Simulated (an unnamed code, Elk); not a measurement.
# CaCeP2 (model structure): what the settings do to the optical spectrum

Aim: to see which settings the spectrum of CaCeP2 (model structure) depends on. The structure is a model built here, which may or may not match a known phase. It was built so: All N replaced by P and Sr replaced by Ca in the R-3m structure of SrCeN2. The cell is first relaxed with the unnamed code.

Calculated with Elk 11.2.3 (patched build); DFT, PBEsol, all-electron APW+lo, Dirac cores, scalar-relativistic bands, independent-particle optical response without local fields.

In doubt: a part-filled 4f shell, where there is one, can sit in one of many states (step 2), so energies may not be the lowest and differences between runs may mislead; derivatives with an open 4f shell can jump between states (step 2), which bears on forces and vibrations.

## 1. The starting structure

The structure is trigonal, space group R-3m (No. 166). Conventional cell: a = 3.941 Å, b = 3.941 Å, c = 19.541 Å, α = 90.00°, β = 90.00°, γ = 120.00°. Ce has 6 P at 2.65 Å nearest. Ca has 6 P at 2.96 Å nearest. P has 3 Ce at 2.65 Å and 3 Ca at 2.96 Å nearest. All N replaced by P and Sr replaced by Ca in the R-3m structure of SrCeN2. Farther neighbours are not listed.

Structure file:

```cif
data_structure
_symmetry_space_group_name_H-M 'P 1'
_symmetry_Int_Tables_number 1
_cell_length_a 6.8998
_cell_length_b 6.8998
_cell_length_c 6.8998
_cell_angle_alpha 33.189
_cell_angle_beta 33.189
_cell_angle_gamma 33.189
_cell_volume 87.62
loop_
_atom_site_label
_atom_site_type_symbol
_atom_site_fract_x
_atom_site_fract_y
_atom_site_fract_z
_atom_site_occupancy
Ce1 Ce 0.50000 0.50000 0.50000 1
Ca2 Ca 0.00000 0.00000 0.00000 1
P3 P 0.76390 0.76390 0.76390 1
P4 P 0.23610 0.23610 0.23610 1
```

## 2. Relaxation

The structure was built or cut out here, so it is relaxed before any spectrum is computed.

This step: DFT, PBEsol, plane-wave PAW, default files, scalar-relativistic, relaxation (unnamed code).

File input.yaml:

```yaml
crystal:
  lattice:
    - [1.97056715, 1.13770748, 6.51378595]
    - [-1.97056715, 1.13770748, 6.51378595]
    - [0.0, -2.27541495, 6.51378595]
  atoms:
    - { symbol: Ce, position: [0.5, 0.5, 0.5], spin: 1.0 }
    - { symbol: Ca, position: [0.0, 0.0, 0.0] }
    - { symbol: P, position: [0.7639, 0.7639, 0.7639] }
    - { symbol: P, position: [0.2361, 0.2361, 0.2361] }
magnetization:
  spin_polarized: true
kpoints:
  mp_grid: { grid: [7, 7, 7] }
scf:
  occupations: { method: fermi_dirac, width: 0.05 }
hamiltonian:
  xc: pbesol
output:
  forces: true
  stress: true
relax:
  f_tol: 0.02
  max_steps: 50
  cell: {}
```

Launch:

```bash
$ dft run input.yaml --threads 2 --pin off --max-ram 5120MiB --backend cpu --events-out ev --progress --plain --runs-dir out
```

Numbers of over 12 decimals in the logs are rounded to 6 here.

Log:

```text
[...]
cell:  # Å, volume = 95.1471 Å³
    - [2.049936, 1.183531, 6.536188]
    - [-2.049936, 1.183531, 6.536188]
    - [0, -2.367062, 6.536188]
  atoms:
    - { symbol: Ce, position: [0.5, 0.5, 0.500000] }
    - { symbol: Ca, position: [-5.229219760903129e-19, -5.229219760903129e-19, -5.229219781269059e-19] }
    - { symbol: P, position: [0.756047, 0.756047, 0.756047] }
    - { symbol: P, position: [0.243953, 0.243953, 0.243953] }
[key lines of the parts left out:]
SCF converged after 7 iterations
Magnetization: -0.0000 μB (16.0000 up, 16.0000 down)
Free energy (F): -9763.867486 eV
Fermi energy:    8.673513 eV
P = ⅓ Tr σ = 0.0194 GPa (0.194 kbar)
```

Run time: 35 s. Hardware: 2 threads of Arm Neoverse V2, shared host; peak memory 0.51 GiB; 70 s of CPU time.

Relaxation path:

```csv
step,energy less that of the first step (eV),largest force component (eV/Å),pressure (GPa),volume (Å³)
1,0.0000,1.8509,10.49,87.62
2,-0.5053,0.3569,-1.28,96.34
3,-0.5245,0.0082,-0.33,95.54
4,-0.5262,0.0006,-0.05,95.21
5,-0.5263,0.0001,0.00,95.15
6*,-0.5274,0.0002,0.02,95.15
```

Relaxation steps marked * repeat the geometry before them on a plane-wave basis chosen anew for their cell, so energy and pressure can jump there.

Forces are held to the 12 operations that the run works with; a distortion that breaks them can't arise in this run.

```csv
"conventional cell, symmetrised",before,after,change
a (Å),3.941,4.100,+4.0 %
b (Å),3.941,4.100,+4.0 %
c (Å),19.541,19.609,+0.3 %
volume (Å³/atom),21.91,23.79,+8.6 %
```

The atoms that moved most (Å, as changes of fractional coordinates times the final cell):

```csv
atom,dx,dy,dz,length
P3,0.000,0.000,-0.154,0.154
P4,0.000,0.000,0.154,0.154
```

The relaxation ends with a largest force component of 2.1e-4 eV/Å and a pressure of 0.02 GPa. No moment survives the cycle: this start ends non-magnetic.

## 3. Ground state

First the ground state: is it a metal or has it a gap?

This step: DFT, PBEsol, all-electron APW+lo, Dirac cores, scalar-relativistic bands, ground state (Elk 11.2.3 (patched build)).

File elk.in:

```
tasks
  0
  120

xctype
  22

nempty
  10

lorbcnd
  .true.

rgkmax
  7.0

spinpol
  .true.

reducebf
  0.5

swidth
  0.0018375

maxscl
  100

epsengy
  1e-05

sppath
  './'

avec
  3.8738168269 2.2365491909 12.3516057620
  -3.8738168269 2.2365491909 12.3516057620
  0.0000000000 -4.4730983726 12.3516057637

atoms
  3
  'Ce.in'
  1
  0.5000000000 0.5000000000 0.5000000000   0.000 0.000 1.000
  'Ca.in'
  1
  1.0000000000 1.0000000000 1.0000000000   0.000 0.000 0.000
  'P.in'
  2
  0.7560467032 0.7560467032 0.7560467032   0.000 0.000 0.000
  0.2439532968 0.2439532968 0.2439532968   0.000 0.000 0.000

ngridk
  6 6 6

vkloff
  0.5000 0.5000 0.5000
```

Launch:

```bash
$ OMP_NUM_THREADS=2 elk
```

Log:

```text
┌─────────────────────────┐
│ Elk code version 11.2.3 │
└─────────────────────────┘

All units are atomic (Hartree, Bohr, etc.)

┌─────────────────────────────────────────────────┐
│ Ground-state run starting from atomic densities │
└─────────────────────────────────────────────────┘

Lattice vectors :
   3.873816827       2.236549191       12.35160576
  -3.873816827       2.236549191       12.35160576
   0.000000000      -4.473098373       12.35160576

Reciprocal lattice vectors :
  0.8109812090      0.4682202193      0.1695646008
[...]
Moments :
 interstitial                :   0.9460793486E-05
 muffin-tins
  species : 1 (Ce)
[...]
species : 2 (Ca)
[...]
species : 3 (P)
   atom 1                    :   0.6394590929E-05
   atom 2                    :   0.6394590929E-05
 total in muffin-tins        :  -0.9493653224E-05
 total moment                :  -0.3285973766E-07

┌──────────────────────────────┐
│ Self-consistent loop stopped │
└──────────────────────────────┘

Warning : core states of species 1 leak from the muffin-tin :   0.1261972809E-03

Warning : core states of species 3 leak from the muffin-tin :   0.3172997944E-03

Wrote STATE.OUT
[key lines of the parts left out:]
total energy                :     -10224.822428437
```

Read-outs, printed or worked out from the files:

- total energy: -10225 Ha
- Fermi energy: 6.033 eV
- DOS at the Fermi level: 0.005512 states/eV/cell
- gap on the k-mesh: 0.7264 eV
- direct gap on the mesh: 0.8362 eV
- total moment: -3.29e-8 μB

There is a gap, 0.73 eV on this mesh (points off the mesh can give less), so no carriers' term is needed.

## 4. Independent particles

With the density converged, the vertical transitions are summed over the zone.

This step: DFT, PBEsol, all-electron APW+lo, Dirac cores, scalar-relativistic bands, independent-particle optical response without local fields (Elk 11.2.3 (patched build)).

elk.in, as its differences from that of step 3:

```diff
@@ -1,4 +1,7 @@
 tasks
-  0
-  120
+  121
+
+optcomp
+  1 1
+  3 3
 
@@ -23,9 +26,7 @@
 swidth
-  0.0018375
+  0.0110248
 
-maxscl
-  100
-
-epsengy
-  1e-05
+wplot
+  400 100 0
+  0.0 0.91873
 
@@ -43,3 +44,3 @@
   1
-  0.5000000000 0.5000000000 0.5000000000   0.000 0.000 1.000
+  0.5000000000 0.5000000000 0.5000000000   0.000 0.000 0.001
   'Ca.in'
```

Launch:

```bash
$ OMP_NUM_THREADS=2 elk
```

Log:

```text
┌─────────────────────────────────┐
│ Elk code version 11.2.3 started │
└─────────────────────────────────┘

Info(readinput): the functional depends on the density's gradient
 muffin-tin radial points multiplied by    2.00000
 (not where nrmtscf is given)

┌────────────────────┐
│ Current task : 121 │
└────────────────────┘

Info(findsymcrys): atomic basis shift (lattice) :
  0.5000000000      0.5000000000      0.5000000000
See GEOMETRY.OUT for new atomic positions

Warning(init1): few empty states an atom for a second variation :    10.00000000
 they are its basis, with spin, DFT+U, afieldc (12 by default), in Hartree-Fock and RDMFT; 30 and more for pressures

Info(dielectric):
 dielectric tensor written to EPSILON_ij.OUT
 optical conductivity written to SIGMA_ij.OUT
 for components
  i = 1, j = 1
  i = 3, j = 3

┌──────────────────┐
│ Elk code stopped │
└──────────────────┘
```

Read-outs, printed or worked out from the files:

```
electronic dielectric constant ε∞, mean over x, y and z (by symmetry where fewer were run) : 18.77
centre of weight of the strongest loss peak in the window                                  : 15.34 eV
```

Sum at mesh points, not converged in k; values under the direct gap are tails of Lorentzian lines. Im ε against photon energy; read off at these points:

```csv
photon energy (eV),E ∥ x,E ∥ z
0.00,0,0
0.50,3.19,2.24
1.00,13.2,9.92
1.19,14.8,11.3
1.50,15.0,10.4
1.69,15.2,9.24
2.00,14.2,7.89
2.50,10.7,8.09
3.00,8.38,7.14
3.50,5.61,6.46
4.00,5.04,6.04
4.50,6.10,6.49
5.00,8.73,8.18
5.37,9.28,7.97
5.50,9.20,7.78
6.00,7.61,6.84
6.50,6.02,6.60
7.00,4.99,6.08
7.50,4.76,6.20
8.00,4.38,4.62
8.50,3.45,3.14
9.00,2.41,2.65
9.50,1.74,2.07
10.00,1.41,1.58
10.50,1.25,1.26
11.00,1.27,1.31
11.50,1.31,1.31
12.00,1.29,1.24
12.50,1.20,1.13
13.00,1.14,0.991
13.50,0.888,0.914
14.00,0.734,0.841
14.50,0.593,0.781
15.00,0.469,0.525
15.50,0.354,0.382
16.00,0.276,0.305
16.50,0.255,0.297
17.00,0.321,0.360
17.50,0.428,0.597
18.00,0.412,0.517
18.50,0.433,0.531
19.00,0.572,0.784
19.50,0.639,0.829
20.00,0.637,0.768
20.50,0.766,0.702
21.00,1.00,0.835
21.50,1.13,0.974
```

## 5. RPA with local fields

The induced potential is part of this response.

This step: DFT, PBEsol, all-electron APW+lo, Dirac cores, scalar-relativistic bands, RPA, optical limit (Elk 11.2.3 (patched build)).

elk.in, as its differences from that of step 4:

```diff
@@ -1,3 +1,9 @@
 tasks
-  121
+  320
+
+fxctype
+  1
+
+gmaxrf
+  1.5
```

Launch:

```bash
$ OMP_NUM_THREADS=2 elk
```

Log:

```text
┌─────────────────────────────────┐
│ Elk code version 11.2.3 started │
└─────────────────────────────────┘

Info(readinput): the functional depends on the density's gradient
 muffin-tin radial points multiplied by    2.00000
 (not where nrmtscf is given)

┌────────────────────┐
│ Current task : 320 │
└────────────────────┘

Info(findsymcrys): atomic basis shift (lattice) :
  0.5000000000      0.5000000000      0.5000000000
See GEOMETRY.OUT for new atomic positions

Warning(init1): few empty states an atom for a second variation :    10.00000000
 they are its basis, with spin, DFT+U, afieldc (12 by default), in Hartree-Fock and RDMFT; 30 and more for pressures
```

The run was cut off at its time limit.

## 6. Scissors of 0.5 eV

A scissors shift moves all empty bands up rigidly, as a cheap stand-in for the quasiparticle correction.

This step: DFT, PBEsol, all-electron APW+lo, Dirac cores, scalar-relativistic bands, independent-particle optical response without local fields (Elk 11.2.3 (patched build)).

elk.in, as its differences from that of step 5:

```diff
@@ -1,9 +1,3 @@
 tasks
-  320
-
-fxctype
-  1
-
-gmaxrf
-  1.5
+  121
 
@@ -38,2 +32,5 @@
 
+scissor
+  0.018375
+
 sppath
```

Launch:

```bash
$ OMP_NUM_THREADS=2 elk
```

Log:

```text
┌─────────────────────────────────┐
│ Elk code version 11.2.3 started │
└─────────────────────────────────┘

Info(readinput): the functional depends on the density's gradient
 muffin-tin radial points multiplied by    2.00000
 (not where nrmtscf is given)

┌────────────────────┐
│ Current task : 121 │
└────────────────────┘

Info(findsymcrys): atomic basis shift (lattice) :
  0.5000000000      0.5000000000      0.5000000000
See GEOMETRY.OUT for new atomic positions

Warning(init1): few empty states an atom for a second variation :    10.00000000
 they are its basis, with spin, DFT+U, afieldc (12 by default), in Hartree-Fock and RDMFT; 30 and more for pressures

Info(dielectric):
 dielectric tensor written to EPSILON_ij.OUT
 optical conductivity written to SIGMA_ij.OUT
 for components
  i = 1, j = 1
  i = 3, j = 3

┌──────────────────┐
│ Elk code stopped │
└──────────────────┘
```

Read-outs, printed or worked out from the files:

```
electronic dielectric constant ε∞, mean over x, y and z (by symmetry where fewer were run) : 15.27
centre of weight of the strongest loss peak in the window                                  : 16.02 eV
```

The sum runs over mesh points 0.30 Å⁻¹ apart with no interpolation, so peaks are partly noise of the mesh and static values carry its error.

The runs together, line E ∥ x. Im ε, E ∥ x against photon energy; read off at these points:

```csv
photon energy (eV),base run,scissors of 0.5 eV
0.00,0,0
0.50,3.19,1.06
1.00,13.2,3.68
1.50,15.0,13.5
1.69,15.2,15.1
2.00,14.2,15.2
2.19,12.9,15.4
2.50,10.7,14.3
3.00,8.38,10.8
3.50,5.61,8.44
4.00,5.04,5.66
4.50,6.10,5.08
5.00,8.73,6.13
5.37,9.28,8.13
5.50,9.20,8.76
5.87,8.20,9.30
6.00,7.61,9.22
6.50,6.02,7.63
7.00,4.99,6.04
7.50,4.76,5.01
8.00,4.38,4.77
8.50,3.45,4.39
9.00,2.41,3.46
9.50,1.74,2.41
10.00,1.41,1.74
10.50,1.25,1.42
11.00,1.27,1.25
11.50,1.31,1.28
12.00,1.29,1.32
12.50,1.20,1.29
13.00,1.14,1.20
13.50,0.888,1.14
14.00,0.734,0.891
14.50,0.593,0.737
15.00,0.469,0.595
15.50,0.354,0.471
16.00,0.276,0.356
16.50,0.255,0.278
17.00,0.321,0.257
17.50,0.428,0.323
18.00,0.412,0.429
18.50,0.433,0.413
19.00,0.572,0.435
19.50,0.639,0.574
20.00,0.637,0.641
20.50,0.766,0.638
21.00,1.00,0.767
21.50,1.13,1.00
```

ε∞ goes from 18.8 to 15.3 and the centre of weight of the strongest loss peak goes from 15.3 to 16.0 eV.

## 7. Broadening, 0.5 eV

The broadening is typed; it stands in for lifetimes and for the finite mesh, and it sets peak heights.

elk.in, as its differences from that of step 6:

```diff
@@ -26,3 +26,3 @@
 swidth
-  0.0110248
+  0.0183747
 
@@ -31,5 +31,2 @@
   0.0 0.91873
-
-scissor
-  0.018375
```

Launch:

```bash
$ OMP_NUM_THREADS=2 elk
```

Log:

```text
┌─────────────────────────────────┐
│ Elk code version 11.2.3 started │
└─────────────────────────────────┘

Info(readinput): the functional depends on the density's gradient
 muffin-tin radial points multiplied by    2.00000
 (not where nrmtscf is given)

┌────────────────────┐
│ Current task : 121 │
└────────────────────┘

Info(findsymcrys): atomic basis shift (lattice) :
  0.5000000000      0.5000000000      0.5000000000
See GEOMETRY.OUT for new atomic positions

Warning(init1): few empty states an atom for a second variation :    10.00000000
 they are its basis, with spin, DFT+U, afieldc (12 by default), in Hartree-Fock and RDMFT; 30 and more for pressures

Info(dielectric):
 dielectric tensor written to EPSILON_ij.OUT
 optical conductivity written to SIGMA_ij.OUT
 for components
  i = 1, j = 1
  i = 3, j = 3

┌──────────────────┐
│ Elk code stopped │
└──────────────────┘
```

Read-outs, printed or worked out from the files:

```
electronic dielectric constant ε∞, mean over x, y and z (by symmetry where fewer were run) : 17.76
centre of weight of the strongest loss peak in the window                                  : 15.26 eV
```

The runs together, line E ∥ x. Im ε, E ∥ x against photon energy; read off at these points:

```csv
photon energy (eV),base run,"broadening, 0.5 eV"
0.00,0,0
0.50,3.19,3.81
1.00,13.2,10.2
1.50,15.0,12.8
1.69,15.2,12.9
2.00,14.2,12.3
2.50,10.7,10.1
3.00,8.38,7.99
3.50,5.61,6.07
4.00,5.04,5.52
4.50,6.10,6.29
5.00,8.73,7.85
5.37,9.28,8.29
5.50,9.20,8.24
6.00,7.61,7.23
6.50,6.02,5.94
7.00,4.99,5.05
7.50,4.76,4.64
8.00,4.38,4.17
8.50,3.45,3.38
9.00,2.41,2.53
9.50,1.74,1.92
10.00,1.41,1.56
10.50,1.25,1.38
11.00,1.27,1.34
11.50,1.31,1.33
12.00,1.29,1.28
12.50,1.20,1.21
13.00,1.14,1.11
13.50,0.888,0.919
14.00,0.734,0.768
14.50,0.593,0.632
15.00,0.469,0.515
15.50,0.354,0.413
16.00,0.276,0.344
16.50,0.255,0.325
17.00,0.321,0.369
17.50,0.428,0.434
18.00,0.412,0.445
18.50,0.433,0.481
19.00,0.572,0.573
19.50,0.639,0.634
20.00,0.637,0.667
20.50,0.766,0.776
21.00,1.00,0.943
21.50,1.13,1.04
```

ε∞ goes from 18.8 to 17.8 and the centre of weight of the strongest loss peak stays at 15.3 eV.

## 8. A changed input

In this try the input is made faulty on purpose, to show what that does.

elk.in, as its differences from that of step 7:

```diff
@@ -26,3 +26,3 @@
 swidth
-  0.0183747
+  0.0734986
```

Launch:

```bash
$ OMP_NUM_THREADS=2 elk
```

Log:

```text
┌─────────────────────────────────┐
│ Elk code version 11.2.3 started │
└─────────────────────────────────┘

Info(readinput): the functional depends on the density's gradient
 muffin-tin radial points multiplied by    2.00000
 (not where nrmtscf is given)

┌────────────────────┐
│ Current task : 121 │
└────────────────────┘

Info(findsymcrys): atomic basis shift (lattice) :
  0.5000000000      0.5000000000      0.5000000000
See GEOMETRY.OUT for new atomic positions

Warning(init1): few empty states an atom for a second variation :    10.00000000
 they are its basis, with spin, DFT+U, afieldc (12 by default), in Hartree-Fock and RDMFT; 30 and more for pressures

Info(dielectric):
 dielectric tensor written to EPSILON_ij.OUT
 optical conductivity written to SIGMA_ij.OUT
 for components
  i = 1, j = 1
  i = 3, j = 3

┌──────────────────┐
│ Elk code stopped │
└──────────────────┘
```

The run finished. A setting was moved off its sound value on purpose, so it serves as a test and not as the result.

The fault put into the input: a broadening of electronvolts.

The cure is to go back to the base run's input.

ε∞ goes from 18.8 to 10.2. The lines are 2 eV wide here and 0.3 eV there, which moves peaks by itself.

The runs together, line E ∥ x. Im ε, E ∥ x against photon energy; read off at these points:

```csv
photon energy (eV),sound run,this run
0.00,0,0
0.50,3.19,1.78
1.00,13.2,3.35
1.50,15.0,4.53
1.69,15.2,4.84
2.00,14.2,5.21
2.50,10.7,5.46
2.69,9.84,5.48
3.00,8.38,5.44
3.50,5.61,5.33
4.00,5.04,5.24
4.50,6.10,5.21
5.00,8.73,5.18
5.37,9.28,5.12
5.50,9.20,5.08
6.00,7.61,4.87
6.50,6.02,4.56
7.00,4.99,4.20
7.50,4.76,3.82
8.00,4.38,3.44
8.50,3.45,3.06
9.00,2.41,2.69
9.50,1.74,2.36
10.00,1.41,2.08
10.50,1.25,1.85
11.00,1.27,1.67
11.50,1.31,1.53
12.00,1.29,1.40
12.50,1.20,1.28
13.00,1.14,1.17
13.50,0.888,1.06
14.00,0.734,0.960
14.50,0.593,0.867
15.00,0.469,0.785
15.50,0.354,0.718
16.00,0.276,0.667
16.50,0.255,0.634
17.00,0.321,0.616
17.50,0.428,0.611
18.00,0.412,0.616
18.50,0.433,0.629
19.00,0.572,0.648
19.50,0.639,0.671
20.00,0.637,0.697
20.50,0.766,0.722
21.00,1.00,0.741
21.50,1.13,0.747
```

## 9. Result

Missteps, static runs and runs along another axis are left out of this table.

The series side by side:

```csv
no.,run,"electronic dielectric constant ε∞, mean over x, y and z (by symmetry where fewer were run)",centre of weight of the strongest loss peak in the window (eV)
1,independent particles,18.77,15.34
2,scissors of 0.5 eV,15.27,16.02
3,"broadening, 0.5 eV",17.76,15.26
```

## 10. Results

| Property | Result |
| --- | --- |
| electronic dielectric constant ε∞, mean over x, y and z (by symmetry where fewer were run) (independent particles) | 18.8 |
| centre of weight of the strongest loss peak in the window, first axis | 15.3 eV |

**Reading.** ε∞, missteps apart, moves most in “scissors of 0.5 eV” (-19 %) and “broadening, 0.5 eV” (-5 %). On the mesh the gap is 0.73 eV and the least direct gap 0.84 eV, so on this mesh the band edges lie at different points. Across the runs of step 9 the electronic dielectric constant ε∞, mean over x, y and z (by symmetry where fewer were run) runs from 15.3 (scissors of 0.5 eV) to 18.8 (independent particles). Excitons and phonon-assisted transitions are missing, and so are local fields; PBEsol gaps are as a rule too small, which pulls the onset down and ε∞ up. Open f shells are treated without a Hubbard term, which puts f bands too near the Fermi level. Spin-orbit coupling is left out although heavy atoms are present. The magnetic state comes from one start and need not be the lowest. The curves end at 22 eV, about where the summed bands run out. In the base run the sum runs over mesh points 0.30 Å⁻¹ apart with no interpolation, so peaks are partly noise of the mesh; over so small a direct gap single mesh points weigh heavily, so ε∞, n and their changes from run to run can be far off. The mesh is shifted off Γ, so gaps read from it can miss the band edges. Besides steps told in other documents, this task had 1 step that ran out of time; those not told in a step above aren't shown.

[Machine, clock and banner lines and Python warnings are left out of the logs.]

[Logs are printed without paths, hosts, clocks, repeated set-up lines and the standing remarks that a program may print on its own settings, such as how far it seeks lower states.]

[Hosts, paths, dates, database ids (printed as entryN), source tags and the programs' standing remarks are cut or masked in the printed files.]
